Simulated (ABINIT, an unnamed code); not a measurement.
## MgO (P6_3mc): bands and cutoff in G0W0 with ABINIT

What does each rung of G0W0 on MgO (P6_3mc) cost, and what does it buy?

Program: ABINIT 10.8.3. Level of theory: PBEsol and many-body steps on it, plane waves. Results are calculated unless marked as measured.

### 1. Set-up

Symmetry: P6_3mc, No. 186, hexagonal system. The conventional cell has a = 3.308 Å, b = 3.308 Å, c = 4.983 Å, α = 90.00°, β = 90.00°, γ = 120.00°. Mg has 4 O at 1.97 to 1.99 Å nearest. Nearest to O lie 4 Mg at 1.97 to 1.99 Å. Farther neighbours and most contacts between anions are not listed.

The cell and positions are those that the Materials Project relaxed with its own functionals (PBE, PBE+U or r2SCAN), kept fixed. This is not the form that MgO usually takes at ambient conditions.

### 2. Empty states on the mesh, 3×3×2 mesh, 164 bands

This step: ABINIT 10.8.3; DFT, PBEsol, plane waves, norm-conserving pseudopotentials.

The sums over transitions need many empty states on a uniform mesh; this step solves for them.

File run.abi:

```
acell 3*1.0 Angstrom
rprim 
  3.307786986490 0.000000000027 0.000000000000
  -1.653893493269 2.864627560595 0.000000000000
  0.000000000000 0.000000000000 4.982881670000
ntypat 2
znucl 12 8
natom 4
typat 1 1 2 2
xred 
  0.333333333333 0.666666666667 0.002159740000
  0.666666666667 0.333333333333 0.502159740000
  0.333333333333 0.666666666667 0.402440260000
  0.666666666667 0.333333333333 0.902440260000
pp_dirpath "pseudos"
pseudos "Mg.upf, O.upf"
ecut 38
ngkpt 3 3 2
nshiftk 1
shiftk 0 0 0
kptopt 1
chksymbreak 0
irdden 1
istwfk *1
nband 164
prtvol 0
optdriver 6
gwr_task "HDIAGO"
paral_kgb 0
occopt 1
indata_prefix "in"
outdata_prefix "out"
tmpdata_prefix "tmp"
```

The run is started by

```
$ OMP_NUM_THREADS=1 mpirun -n 4 abinit run.abi > log
```

The log of the run:

```text
.Version 10.8.3 of ABINIT. v10.8.2 released Aug 2026.

 Symmetries : space group P6_3 m c (#186); Bravais hP (primitive hexag.)
[... echo of the input left out ...]
== DATASET  1 ==================================================================
-   mpi_nproc: 4, omp_nthreads: 1 (-1 if OMP is not activated)

--- !DatasetInfo
iteration_state: {dtset: 1, }
dimensions: {natom: 4, nkpt: 6, mband: 164, nsppol: 1, nspinor: 1, nspden: 1, mpw: 3588, }
cutoff_energies: {ecut:  38.0, pawecutdg:  -1.0, }
[...]
Direct band gap semiconductor
 Fundamental gap:     3.365 (eV)
   VBM:     2.259 (eV) at k: [ 0.0000E+00,  0.0000E+00,  0.0000E+00]
   CBM:     5.624 (eV) at k: [ 0.0000E+00,  0.0000E+00,  0.0000E+00]
 Direct gap:         3.365 (eV) at k: [ 0.0000E+00,  0.0000E+00,  0.0000E+00]

== END DATASET(S) ==============================================================
================================================================================

 -outvars: echo values of variables after computation  --------
           etotal      0.0000000000E+00
            nband         164
             nkpt           6
          spgroup         186
 [... the other variables as echoed above ...]

 Calculation completed.
```

It took 62 s on 4 MPI ranks of Arm Neoverse V1, shared host; peak memory 3 GiB; 4.1 min of CPU time.

Numbers from this step:

```yaml
gap: 3.365 eV
k_of_the_valence_top: 0, 0, 0
k_of_the_conduction_bottom: 0, 0, 0
least_direct_gap: 3.365 eV
k_points_computed: 6
lowest_point_of_the_top_converged_band_above_the_valence_top: 109.8746 eV
```

On this mesh the gap is 3.365 eV.

The density comes from a self-consistent run that is not shown.

### 3. Screening, 3×3×2 mesh, 33 bands, screening to 76.2 eV

The RPA dielectric matrix is built and inverted for each q.

This step: RPA screening on PBEsol, plane waves, norm-conserving pseudopotentials.

Changes to run.abi since step 2:

```diff
@@ -22,10 +22,11 @@
 chksymbreak 0
-irdden 1
 istwfk *1
-nband 164
-prtvol 0
-optdriver 6
-gwr_task "HDIAGO"
-paral_kgb 0
 occopt 1
+irdwfk 1
+optdriver 3
+nband 33
+ecuteps 2.8
+inclvkb 2
+awtr 1
+symchi 1
 indata_prefix "in"
```

The log of the run:

```text
.Version 10.8.3 of ABINIT. v10.8.2 released Aug 2026.

 Symmetries : space group P6_3 m c (#186); Bravais hP (primitive hexag.)
[... echo of the input left out ...]
== DATASET  1 ==================================================================
-   mpi_nproc: 4, omp_nthreads: 1 (-1 if OMP is not activated)

--- !DatasetInfo
iteration_state: {dtset: 1, }
dimensions: {natom: 4, nkpt: 6, mband: 33, nsppol: 1, nspinor: 1, nspden: 1, mpw: 3588, }
cutoff_energies: {ecut:  38.0, pawecutdg:  -1.0, }
electrons: {nelect:   3.20000000E+01, charge:   0.00000000E+00, occopt:   1.00000000E+00, tsmear:   1.00000000E-02, }

 SCREENING: Calculation of the susceptibility and dielectric matrices

 Based on a program developped by R.W. Godby, V. Olevano, G. Onida, and L. Reining.
 Incorporated in ABINIT by V. Olevano, G.-M. Rignanese, and M. Torrent.
.Using double precision arithmetic ; gwpc =  8

[... cell and pseudopotentials left out ...]
--------------------------------------------------------------------------------

 ==== K-mesh for the wavefunctions ====
 Number of points in the irreducible wedge :     6
[... list of points left out ...]
 Together with 12 symmetry operations and time-reversal symmetry
 yields    18 points in the full Brillouin Zone.

 ==== Q-mesh for the screening function ====
 Number of points in the irreducible wedge :     6
[... list of points left out ...]
 Together with 12 symmetry operations and time-reversal symmetry
 yields    18 points in the full Brillouin Zone.

 setmesh: FFT mesh size selected  =    20x   20x   36
          total number of points  =        14400

 vcoul_init : cutoff-mode = AUXILIARY_FUNCTION
 q-points for optical limit:   1
     1)      0.000010    0.000020    0.000030

- screening: taking advantage of time-reversal symmetry
- Maximum band index for partially occupied states nbvw = 16
- Remaining bands to be divided among processors   nbcw = 17
- Number of bands treated by each node ~4

 Number of electrons calculated from density =   32.0000; Expected =   32.0000
 average of density, n =  0.100431
 r_s =    1.3346
 omega_plasma =   30.5696 [eV]

 calculating chi0 at frequencies [eV] :
  1    0.000000E+00    0.000000E+00
  2    0.000000E+00    3.056956E+01

--------------------------------------------------------------------------------
  q-point number  1        q = ( 0.000000, 0.000000, 0.000000) [r.l.u.]
--------------------------------------------------------------------------------
[... chi0 elements left out ...]
 For q-point:  0.000010 0.000020 0.000030
  dielectric constant =   3.1461
  dielectric constant without local fields =   3.2937

  Average fulfillment of the sum rule on Im[epsilon] for q-point    1 :     18.10  [%]
[... wings left out ...]
  q-point number  2        q = ( 0.333333, 0.000000, 0.000000) [r.l.u.]
--------------------------------------------------------------------------------
[... chi0 elements left out ...]
  Average fulfillment of the sum rule on Im[epsilon] for q-point    2 :     23.84  [%]

 [... 4 further q-points ...]
```

Elapsed: 3.6 s, on 4 MPI ranks; peak memory 0.42 GiB; 14 s of CPU time.

This step gave:

| Quantity | Value |
| --- | --- |
| ε∞ with local fields, on this mesh, along the program's q direction | 3.146 |
| the same without local fields | 3.294 |
| plasma frequency | 30.57 eV |
| plane waves in the screening matrix | 73 |

Local fields lower ε∞ by 4 %. On a Γ-centred mesh this coarse the value itself is usually too large, while a short band sum pulls it down.

### 4. 33 bands, 76.2 eV

The self-energy is evaluated for the states that the input lists, and the levels follow from it, in one-shot runs by the linearised quasiparticle equation.

This step: G0W0 on PBEsol, plane waves, norm-conserving pseudopotentials.

Changes to run.abi since step 3:

```diff
@@ -25,8 +25,15 @@
 irdwfk 1
-optdriver 3
+optdriver 4
 nband 33
+gwcalctyp 0
+ecutsigx 38
+symsigma 1
+nkptgw 1
+kptgw 
+  0.0000000000 0.0000000000 0.0000000000
+bdgw 
+  14 18
 ecuteps 2.8
-inclvkb 2
-awtr 1
-symchi 1
+irdscr 1
+ppmodel 1
 indata_prefix "in"
```

The log of the run:

```text
.Version 10.8.3 of ABINIT. v10.8.2 released Aug 2026.

 Symmetries : space group P6_3 m c (#186); Bravais hP (primitive hexag.)
[... echo of the input left out ...]
== DATASET  1 ==================================================================
-   mpi_nproc: 4, omp_nthreads: 1 (-1 if OMP is not activated)

--- !DatasetInfo
iteration_state: {dtset: 1, }
dimensions: {natom: 4, nkpt: 6, mband: 33, nsppol: 1, nspinor: 1, nspden: 1, mpw: 3588, }
cutoff_energies: {ecut:  38.0, pawecutdg:  -1.0, }
electrons: {nelect:   3.20000000E+01, charge:   0.00000000E+00, occopt:   1.00000000E+00, tsmear:   1.00000000E-02, }

 SIGMA: Calculation of the GW corrections

 Based on a program developped by R.W. Godby, V. Olevano, G. Onida, and L. Reining.
 Incorporated in ABINIT by V. Olevano, G.-M. Rignanese, and M. Torrent.
.Using double precision arithmetic ; gwpc =  8

[... cell and pseudopotentials left out ...]
--------------------------------------------------------------------------------

 ==== K-mesh for the wavefunctions ====
 Number of points in the irreducible wedge :     6
[... list of points left out ...]
 Together with 12 symmetry operations and time-reversal symmetry
 yields    18 points in the full Brillouin Zone.

 ==== Q-mesh for screening function ====
 Number of points in the irreducible wedge :     6
[... list of points left out ...]
 Together with 12 symmetry operations and time-reversal symmetry
 yields    18 points in the full Brillouin Zone.

 vcoul_init : cutoff-mode = AUXILIARY_FUNCTION
 q-points for optical limit:   1
     1)      0.000010    0.000020    0.000030
 setmesh: FFT mesh size selected  =    32x   32x   54
          total number of points  =        55296

 Number of electrons calculated from density =   32.0000; Expected =   32.0000
 average of density, n =  0.100431
 r_s =    1.3346
 omega_plasma =   30.5696 [eV]

 === KS Band Gaps ===
  >>>> For spin  1
   Minimum direct gap =   3.3649 [eV], located at k-point      :   0.0000  0.0000  0.0000
   Fundamental gap    =   3.3649 [eV], Top of valence bands at :   0.0000  0.0000  0.0000
                                       Bottom of conduction at :   0.0000  0.0000  0.0000
 SIGMA fundamental parameters:
 PLASMON POLE MODEL  1
 number of plane-waves for SigmaX                 3549
 number of plane-waves for SigmaC and W             73
 number of plane-waves for wavefunctions          3549
 number of bands                                    33
 number of independent spin polarizations            1
 number of spinorial components                      1
 number of k-points in IBZ                           6
 number of q-points in IBZ                           6
 number of symmetry operations                      12
 number of k-points in BZ                           18
 number of q-points in BZ                           18
 number of frequencies for dSigma/dE                 9
 frequency step for dSigma/dE [eV]                0.25
 number of omega for Sigma on real axis              0
 max omega for Sigma on real axis  [eV]           0.00
 zcut for avoiding poles [eV]                     0.10

 EPSILON^-1 parameters (SCR file):
 dimension of the eps^-1 matrix on file             73
 dimension of the eps^-1 matrix used                73
 number of plane-waves for wavefunctions          3549
 number of bands                                    33
 number of q-points in IBZ                           6
 number of frequencies                               2
 number of real frequencies                          1
 number of imag frequencies                          1

 matrix elements of self-energy operator (all in [eV])

 Perturbative Calculation

--- !SelfEnergy_ee
iteration_state: {dtset: 1, }
kpoint     : [   0.000,    0.000,    0.000, ]
spin       : 1
KS_gap     :    3.365
QP_gap     :    5.423
Delta_QP_KS:    2.058
data: !SigmaeeData |
     Band     E0 <VxcDFT>   SigX SigC(E0)      Z dSigC/dE  Sig(E)    E-E0       E
       14   1.814 -19.089 -24.713   4.728   0.788  -0.269 -19.795  -0.706   1.108
       15   1.814 -19.089 -24.713   4.728   0.788  -0.269 -19.795  -0.706   1.108
       16   2.259 -19.448 -24.889   4.601   0.790  -0.265 -20.112  -0.664   1.595
       17   5.624 -10.879  -6.575  -2.669   0.852  -0.173  -9.485   1.394   7.018
       18  10.677 -10.754  -5.463  -3.039   0.851  -0.175  -8.837   1.917  12.594

== END DATASET(S) ==============================================================
================================================================================

 -outvars: echo values of variables after computation  --------
           etotal      0.0000000000E+00
            nband          33
             nkpt           6
          spgroup         186
 [... the other variables as echoed above ...]

 Calculation completed.
```

Run time: 2.3 s. Hardware: 4 MPI ranks; peak memory 0.11 GiB; 8.9 s of CPU time.

Numbers from this step:

* G0W0 gap on the points computed: 5.423 eV
* starting gap on the mesh: 3.365 eV
* k of the valence top: 0, 0, 0
* k of the conduction bottom: 0, 0, 0
* Z at the valence top: 0.79
* Z at the conduction bottom: 0.852
* least direct G0W0 gap on the computed points: 5.423 eV

The gap on the mesh goes from 3.36 eV to 5.42 eV, a correction of +2.06 eV.

### 5. Screening, 3×3×2 mesh, 73 bands, screening to 141.5 eV

This step: RPA screening on PBEsol, plane waves, norm-conserving pseudopotentials.

Changes to run.abi since step 4:

```diff
@@ -25,15 +25,8 @@
 irdwfk 1
-optdriver 4
-nband 33
-gwcalctyp 0
-ecutsigx 38
-symsigma 1
-nkptgw 1
-kptgw 
-  0.0000000000 0.0000000000 0.0000000000
-bdgw 
-  14 18
-ecuteps 2.8
-irdscr 1
-ppmodel 1
+optdriver 3
+nband 73
+ecuteps 5.2
+inclvkb 2
+awtr 1
+symchi 1
 indata_prefix "in"
```

The log of the run:

```text
.Version 10.8.3 of ABINIT. v10.8.2 released Aug 2026.

 Symmetries : space group P6_3 m c (#186); Bravais hP (primitive hexag.)
[... echo of the input left out ...]
== DATASET  1 ==================================================================
-   mpi_nproc: 4, omp_nthreads: 1 (-1 if OMP is not activated)

--- !DatasetInfo
iteration_state: {dtset: 1, }
dimensions: {natom: 4, nkpt: 6, mband: 73, nsppol: 1, nspinor: 1, nspden: 1, mpw: 3588, }
cutoff_energies: {ecut:  38.0, pawecutdg:  -1.0, }
electrons: {nelect:   3.20000000E+01, charge:   0.00000000E+00, occopt:   1.00000000E+00, tsmear:   1.00000000E-02, }

 SCREENING: Calculation of the susceptibility and dielectric matrices

 Based on a program developped by R.W. Godby, V. Olevano, G. Onida, and L. Reining.
 Incorporated in ABINIT by V. Olevano, G.-M. Rignanese, and M. Torrent.
.Using double precision arithmetic ; gwpc =  8

[... cell and pseudopotentials left out ...]
--------------------------------------------------------------------------------

 ==== K-mesh for the wavefunctions ====
 Number of points in the irreducible wedge :     6
[... list of points left out ...]
 Together with 12 symmetry operations and time-reversal symmetry
 yields    18 points in the full Brillouin Zone.

 ==== Q-mesh for the screening function ====
 Number of points in the irreducible wedge :     6
[... list of points left out ...]
 Together with 12 symmetry operations and time-reversal symmetry
 yields    18 points in the full Brillouin Zone.

 setmesh: FFT mesh size selected  =    24x   24x   36
          total number of points  =        20736

 vcoul_init : cutoff-mode = AUXILIARY_FUNCTION
 q-points for optical limit:   1
     1)      0.000010    0.000020    0.000030

- screening: taking advantage of time-reversal symmetry
- Maximum band index for partially occupied states nbvw = 16
- Remaining bands to be divided among processors   nbcw = 57
- Number of bands treated by each node ~14

 Number of electrons calculated from density =   32.0000; Expected =   32.0000
 average of density, n =  0.100431
 r_s =    1.3346
 omega_plasma =   30.5696 [eV]

 calculating chi0 at frequencies [eV] :
  1    0.000000E+00    0.000000E+00
  2    0.000000E+00    3.056956E+01

--------------------------------------------------------------------------------
  q-point number  1        q = ( 0.000000, 0.000000, 0.000000) [r.l.u.]
--------------------------------------------------------------------------------
[... chi0 elements left out ...]
 For q-point:  0.000010 0.000020 0.000030
  dielectric constant =   3.1514
  dielectric constant without local fields =   3.3918

  Average fulfillment of the sum rule on Im[epsilon] for q-point    1 :     42.34  [%]
[... wings left out ...]
  q-point number  2        q = ( 0.333333, 0.000000, 0.000000) [r.l.u.]
--------------------------------------------------------------------------------
[... chi0 elements left out ...]
  Average fulfillment of the sum rule on Im[epsilon] for q-point    2 :     48.32  [%]

 [... 4 further q-points ...]
```

The job ended after 9 s (4 MPI ranks; peak memory 0.54 GiB; 36 s of CPU time).

This step gave:

| Item | Value |
| --- | --- |
| ε∞ with local fields, on this mesh, along the program's q direction | 3.151 |
| the same without local fields | 3.392 |
| plasma frequency | 30.57 eV |
| plane waves in the screening matrix | 183 |

[end of part 1 of 2]

[Paths, hosts, dates, memory and timing lines, banners, echoed tables and standing remarks are left out of the program output.]

[Logs are printed without paths, hosts, clocks, repeated set-up lines and the standing remarks that a program may print on its own settings, such as how far it seeks lower states.]

[Runs of the session that timed out or met a known fault of the program may be left out.]

[Hosts, paths, dates, database ids (printed as entryN), source tags and the programs' standing remarks are cut or masked in the printed files.]

[G0W0 gaps are taken among the corrected bands and points alone; a level outside them can change the order at an edge.]

[Where the unnamed code stands beside ABINIT at settings called matched, ABINIT's density can come from a denser mesh and the files from another edition; pairs whose starting gaps differed by over 0.03 eV were left out, so agreement reads better than it is.]
